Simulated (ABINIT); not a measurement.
# SrTiO3 (Tausonite): G0W0 with and without spin-orbit coupling, part 2 of 2

Wanted: the effect of spin-orbit coupling on the quasiparticle gap of SrTiO3 (Tausonite).

ABINIT 10.8.3; PBE and many-body steps on it, plane waves. Known limits of the many-body steps: not at the basis limit; screening head approximate; no spin-orbit coupling in some runs; coarse k mesh.

So far. Step 4 (Scalar-relativistic): The gap on the mesh goes from 1.91 eV to 3.46 eV, a correction of +1.56 eV. Step 5 (Empty states on the mesh, 4×4×4 mesh, 224 bands): On this mesh the gap is 1.874 eV.

## 7. With spin-orbit coupling

This step: G0W0 on PBE with spin-orbit coupling, plane waves, norm-conserving pseudopotentials.

File run.abi:

```
acell 3*1.0 Angstrom
rprim 
  3.905280000000 0.000000000000 0.000000000000
  0.000000000000 3.905280000000 0.000000000000
  0.000000000000 0.000000000000 3.905280000000
ntypat 3
znucl 38 22 8
natom 5
typat 1 2 3 3 3
xred 
  0.500000000000 0.500000000000 0.500000000000
  0.000000000000 0.000000000000 0.000000000000
  0.500000000000 0.000000000000 0.000000000000
  0.000000000000 0.500000000000 0.000000000000
  0.000000000000 0.000000000000 0.500000000000
pp_dirpath "pseudos"
pseudos "Sr.upf, Ti.upf, O.upf"
ecut 38
nspinor 2
ngkpt 4 4 4
nshiftk 1
shiftk 0 0 0
kptopt 1
chksymbreak 0
istwfk *1
occopt 1
irdwfk 1
optdriver 4
nband 204
gwcalctyp 0
ecutsigx 38
symsigma 0
nkptgw 4
kptgw 
  0.5000000000 0.5000000000 0.5000000000
  0.0000000000 0.0000000000 0.0000000000
  0.5000000000 0.0000000000 0.0000000000
  0.5000000000 0.5000000000 0.0000000000
bdgw 
  37 44
  37 44
  37 44
  37 44
ecuteps 4.9
irdscr 1
ppmodel 1
indata_prefix "in"
outdata_prefix "out"
tmpdata_prefix "tmp"
```

On the command line:

```
$ OMP_NUM_THREADS=1 mpirun -n 8 abinit run.abi > log
```

Numbers of over 12 decimals in the logs are rounded to 6 here.

The log of the run:

```text
.Version 10.8.3 of ABINIT. v10.8.2 released Aug 2026.

 Symmetries : space group Pm -3 m (#221); Bravais cP (primitive cubic)
[... echo of the input left out ...]
== DATASET  1 ==================================================================
-   mpi_nproc: 8, omp_nthreads: 1 (-1 if OMP is not activated)

--- !DatasetInfo
iteration_state: {dtset: 1, }
dimensions: {natom: 5, nkpt: 10, mband: 204, nsppol: 1, nspinor: 2, nspden: 1, mpw: 4632, }
cutoff_energies: {ecut:  38.0, pawecutdg:  -1.0, }
electrons: {nelect:   4.00000000E+01, charge:   0.00000000E+00, occopt:   1.00000000E+00, tsmear:   1.00000000E-02, }

 SIGMA: Calculation of the GW corrections

 Based on a program developped by R.W. Godby, V. Olevano, G. Onida, and L. Reining.
 Incorporated in ABINIT by V. Olevano, G.-M. Rignanese, and M. Torrent.
.Using double precision arithmetic ; gwpc =  8

[... cell and pseudopotentials left out ...]
--------------------------------------------------------------------------------

 ==== K-mesh for the wavefunctions ====
 Number of points in the irreducible wedge :    10
[... list of points left out ...]
 Together with 48 symmetry operations and time-reversal symmetry
 yields    64 points in the full Brillouin Zone.

 ==== Q-mesh for screening function ====
 Number of points in the irreducible wedge :    10
[... list of points left out ...]
 Together with 48 symmetry operations and time-reversal symmetry
 yields    64 points in the full Brillouin Zone.

 vcoul_init : cutoff-mode = AUXILIARY_FUNCTION
 q-points for optical limit:   1
     1)      0.000010    0.000020    0.000030
 setmesh: FFT mesh size selected  =    45x   45x   45
          total number of points  =        91125

 Number of electrons calculated from density =   40.0000; Expected =   40.0000
[...]
matrix elements of self-energy operator (all in [eV])

 Perturbative Calculation

--- !SelfEnergy_ee
iteration_state: {dtset: 1, }
kpoint     : [   0.500,    0.500,    0.500, ]
spin       : 1
KS_gap     :    4.484
QP_gap     :    6.390
Delta_QP_KS:    1.907
data: !SigmaeeData |
     Band     E0 <VxcDFT>   SigX SigC(E0)      Z dSigC/dE  Sig(E)    E-E0       E
       37   6.937 -20.189 -25.175   5.100   0.772  -0.296 -20.101   0.088   7.025
       38   6.937 -20.189 -25.175   5.101   0.772  -0.296 -20.100   0.089   7.026
       39   6.937 -20.189 -25.174   5.100   0.772  -0.296 -20.100   0.089   7.026
[...]
--- !SelfEnergy_ee
iteration_state: {dtset: 1, }
kpoint     : [   0.000,    0.000,    0.000, ]
spin       : 1
KS_gap     :    2.214
QP_gap     :    3.782
Delta_QP_KS:    1.568
data: !SigmaeeData |
     Band     E0 <VxcDFT>   SigX SigC(E0)      Z dSigC/dE  Sig(E)    E-E0       E
[...]
--- !SelfEnergy_ee
iteration_state: {dtset: 1, }
kpoint     : [   0.500,    0.000,    0.000, ]
spin       : 1
KS_gap     :    2.767
QP_gap     :    4.470
Delta_QP_KS:    1.703
data: !SigmaeeData |
     Band     E0 <VxcDFT>   SigX SigC(E0)      Z dSigC/dE  Sig(E)    E-E0       E
[...]
--- !SelfEnergy_ee
iteration_state: {dtset: 1, }
kpoint     : [   0.500,    0.500,    0.000, ]
spin       : 1
KS_gap     :    3.898
QP_gap     :    5.745
Delta_QP_KS:    1.846
data: !SigmaeeData |
     Band     E0 <VxcDFT>   SigX SigC(E0)      Z dSigC/dE  Sig(E)    E-E0       E
[...]
43  10.762 -21.573 -13.354  -5.687   0.757  -0.322 -19.657   1.916  12.678
       44  10.762 -21.573 -13.354  -5.687   0.757  -0.322 -19.657   1.916  12.678

== END DATASET(S) ==============================================================
================================================================================

 -outvars: echo values of variables after computation  --------
           etotal      0.0000000000E+00
            nband         204
             nkpt          10
          spgroup         221
 [... the other variables as echoed above ...]

 Calculation completed.
```

Elapsed: 3.9 min, on 8 MPI ranks of Arm Neoverse V2, shared host; peak memory 3.5 GiB.

This step gave:

| Item | Value |
| --- | --- |
| G0W0 gap on the mesh | 3.423 eV |
| starting gap on the mesh | 1.874 eV |
| k of the valence top | 0.5, 0.5, 0.5 |
| k of the conduction bottom | 0, 0, 0 |
| Z at the valence top | 0.772 |
| Z at the conduction bottom | 0.786 |
| least direct G0W0 gap on the computed points | 3.781 eV |

Against G0W0 in ABINIT (4×4×4 mesh, 102 bands, screening to 133.3 eV, Godby-Needs plasmon pole), the gap moves by −0.042 eV.

## 8. Side by side

Times are wall times on 8 MPI ranks of Arm Neoverse V2, shared host, good to a factor of about two. A run's time includes the screening step that it read.

| run | mesh | bands | screening cutoff (eV) | DFT gap (eV) | gap on the mesh (eV) | direct (eV) | ε∞ used | time |
| --- | --- | --- | --- | --- | --- | --- | --- | --- |
| scalar-relativistic | 4×4×4 | 102 | 133.3 | 1.908 | 3.465 | 3.838 | 7.46 | 34 s |
| with spin-orbit coupling | 4×4×4 | 204 | 133.3 | 1.874 | 3.423 | 3.781 | 7.51 | 7.3 min |

## 9. Outcome

```
scalar-relativistic      : 3.465 eV
with spin-orbit coupling : 3.423 eV
known limits             : not at the basis limit; screening head approximate; no spin-orbit coupling in some runs; coarse k mesh
```

In words: With spin-orbit coupling: −0.042 eV against scalar-relativistic, −0.033 eV of it in the start. Against experiment, by with spin-orbit coupling: the direct gap of 3.78 eV lies +0.01 eV from the measured 3.77 eV (direct, 300 K, 2013). An exciton line or allowed optical edge lies below the quasiparticle gap by the binding energy; a forbidden edge can push the onset above it. These are gaps on the mesh, at modest bands and cutoff. The calculation has static nuclei and no excitons; a measured gap holds zero-point and thermal motion, which mostly lowers it. Bands and cutoff are finite, so the gap is not at the basis limit. The miss can reach some tenths of an eV and take either sign; the mesh is an error of its own. The 4×4×4 mesh is coarse for this cell, which bears on the long-range parts of exchange and screening. This is the ideal cubic cell; many perovskites, halides above all, are cubic only on average, and local tilts or off-centring can widen the gap. The long-wavelength limit of the screening leaves out the non-local commutator, which shifts ε∞.

[Paths, hosts, dates, memory and timing lines, banners, echoed tables and standing remarks are left out of the program output.]

[Logs are printed without paths, hosts, clocks, repeated set-up lines and the standing remarks that a program may print on its own settings, such as how far it seeks lower states.]

[Runs of the session that timed out or met a known fault of the program may be left out.]

[Hosts, paths, dates, database ids (printed as entryN), source tags and the programs' standing remarks are cut or masked in the printed files.]

[G0W0 gaps are taken among the corrected bands and points alone; a level outside them can change the order at an edge.]

[Where the unnamed code stands beside ABINIT at settings called matched, ABINIT's density can come from a denser mesh and the files from another edition; pairs whose starting gaps differed by over 0.03 eV were left out, so agreement reads better than it is.]
